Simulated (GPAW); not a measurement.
Consider SiS2 (I-42d).

```xyz
6
Lattice="-2.7100 2.7100 4.3590 2.7100 -2.7100 4.3590 2.7100 2.7100 -4.3590" Properties=species:S:1:pos:R:3 pbc="T T T"
S     4.0650    1.2314   -1.0897
S     1.4786    1.3550    5.4487
S    -1.3550    1.4786    3.2692
S     1.2314    1.3550    1.0897
Si    0.0000    2.7100    2.1795
Si    0.0000    0.0000    0.0000
```

Absorber: atom 5, with 4 S at 2.13 Å (distorted tetrahedral, site symmetry -4). Method: GPAW, LDA, full core hole (charged cell), 6-atom cell with 5.4 Å between holes, 5×5×5 k points, dipole transitions, Gaussian full width 0.9 eV up to 4 eV, rising linearly to 3.5 eV at 25 eV.

Question: Where do the maxima of the Si K edge fall?

Main maxima up to 24 eV above the zero (height): 1.7 eV (4.09) and 12.4 eV (0.82). A K edge sees empty p states on the absorber. The total-energy difference plus the lowest empty eigenvalue puts the zero at 1845.88 eV. One term is added: -14.86 eV, since the hole is spin-paired here and a spin-polarised one costs that much less in the free atom (computed apart). The photon energy is then 1831.02 eV. The tabulated edge of the element is 1839 eV. The functional and the charged cell's background leave an error in such absolute values: in the free atom LDA prices this hole 7.8 eV below PBE (computed apart), and PBE is itself good to a few eV.

The Si K spectrum (energy from the lowest empty level; intensity scaled to a mean of 1 over the first 20 eV; polarised curves are means over the symmetry-equivalent atoms):

| E (eV) | isotropic | ε ⊥ c | ε ∥ c |
| --- | --- | --- | --- |
| -2.0 | 0.00 | 0.00 | 0.00 |
| -1.5 | 0.00 | 0.00 | 0.00 |
| -1.0 | 0.00 | 0.00 | 0.00 |
| -0.5 | 0.02 | 0.02 | 0.02 |
| 0.0 | 0.19 | 0.14 | 0.28 |
| 0.5 | 0.82 | 0.64 | 1.17 |
| 1.0 | 2.24 | 2.06 | 2.58 |
| 1.5 | 3.89 | 3.63 | 4.39 |
| 2.0 | 3.61 | 3.46 | 3.90 |
| 2.5 | 1.84 | 1.83 | 1.87 |
| 3.0 | 1.28 | 1.28 | 1.28 |
| 3.5 | 1.25 | 1.02 | 1.72 |
| 4.0 | 1.09 | 1.12 | 1.01 |
| 4.5 | 1.07 | 1.40 | 0.40 |
| 5.0 | 0.89 | 1.18 | 0.32 |
| 5.5 | 0.59 | 0.73 | 0.31 |
| 6.0 | 0.50 | 0.60 | 0.32 |
| 6.5 | 0.53 | 0.63 | 0.34 |
| 7.0 | 0.59 | 0.69 | 0.39 |
| 7.5 | 0.66 | 0.76 | 0.48 |
| 8.0 | 0.74 | 0.83 | 0.57 |
| 8.5 | 0.78 | 0.83 | 0.67 |
| 9.0 | 0.80 | 0.80 | 0.80 |
| 9.5 | 0.81 | 0.79 | 0.86 |
| 10.0 | 0.82 | 0.81 | 0.83 |
| 10.5 | 0.82 | 0.82 | 0.82 |
| 11.0 | 0.82 | 0.80 | 0.87 |
| 11.5 | 0.82 | 0.77 | 0.93 |
| 12.0 | 0.82 | 0.74 | 0.99 |
| 12.5 | 0.82 | 0.72 | 1.04 |
| 13.0 | 0.81 | 0.71 | 1.03 |
| 13.5 | 0.79 | 0.70 | 0.96 |
| 14.0 | 0.76 | 0.71 | 0.85 |
| 14.5 | 0.74 | 0.74 | 0.74 |
| 15.0 | 0.73 | 0.77 | 0.65 |
| 15.5 | 0.73 | 0.80 | 0.60 |
| 16.0 | 0.74 | 0.82 | 0.59 |
| 16.5 | 0.75 | 0.82 | 0.61 |
| 17.0 | 0.75 | 0.80 | 0.64 |
| 17.5 | 0.73 | 0.76 | 0.68 |
| 18.0 | 0.72 | 0.73 | 0.72 |
| 18.5 | 0.73 | 0.71 | 0.76 |
| 19.0 | 0.74 | 0.71 | 0.79 |
| 19.5 | 0.75 | 0.73 | 0.80 |
| 20.0 | 0.76 | 0.74 | 0.80 |
| 20.5 | 0.76 | 0.76 | 0.78 |
| 21.0 | 0.76 | 0.76 | 0.75 |
| 21.5 | 0.75 | 0.76 | 0.71 |
| 22.0 | 0.73 | 0.76 | 0.68 |
| 22.5 | 0.71 | 0.75 | 0.63 |
| 23.0 | 0.69 | 0.73 | 0.59 |
| 23.5 | 0.66 | 0.72 | 0.55 |
| 24.0 | 0.65 | 0.71 | 0.53 |
| 24.5 | 0.64 | 0.70 | 0.51 |
| 25.0 | 0.63 | 0.69 | 0.51 |
| 25.5 | 0.62 | 0.68 | 0.51 |
| 26.0 | 0.62 | 0.67 | 0.52 |
| 26.5 | 0.60 | 0.64 | 0.52 |
| 27.0 | 0.59 | 0.62 | 0.53 |
| 27.5 | 0.57 | 0.59 | 0.54 |
| 28.0 | 0.56 | 0.56 | 0.55 |
| 28.5 | 0.55 | 0.54 | 0.57 |
| 29.0 | 0.54 | 0.52 | 0.59 |
| 29.5 | 0.54 | 0.51 | 0.61 |
| 30.0 | 0.55 | 0.51 | 0.64 |
| 30.5 | 0.56 | 0.51 | 0.67 |

The holes are only 5.4 Å apart, so the shape is probably not converged with cell size; no larger cell was run here. The mesh is coarse (0.29 Å⁻¹ between points), so small maxima may be mesh ripples. The structure is a published determination, not relaxed.

Run times and hardware (GPAW, LDA, SiS2, 6 atoms, cutoff 430 eV), all on 2 MPI ranks of Arm Neoverse V2, shared host:

| run | k-mesh | spectrum's k-mesh | empty bands | core hole | wall time |
| --- | --- | --- | --- | --- | --- |
| SCF | 5×5×5 | – | – | – | 13 s |
| core-level spectrum | 4×4×4 | 5×5×5 | 79 | FCH | 64 s |

[Banner, clock and machine lines of the logs are left out without a mark of their own.]

[Logs are printed without paths, hosts, clocks, repeated set-up lines and the standing remarks that a program may print on its own settings, such as how far it seeks lower states.]

[Hosts, paths, dates, database ids (printed as entryN), source tags and the programs' standing remarks are cut or masked in the printed files.]

[Lists of maxima count a maximum above −3 eV only where it reaches 4 % of the highest in the window and stands out from its surroundings by 2 % of it (1.5 % where it reaches 55 %); shoulders and weaker maxima are passed over, and of the rest the first, up to two pre-edge ones and the few strongest are named.]
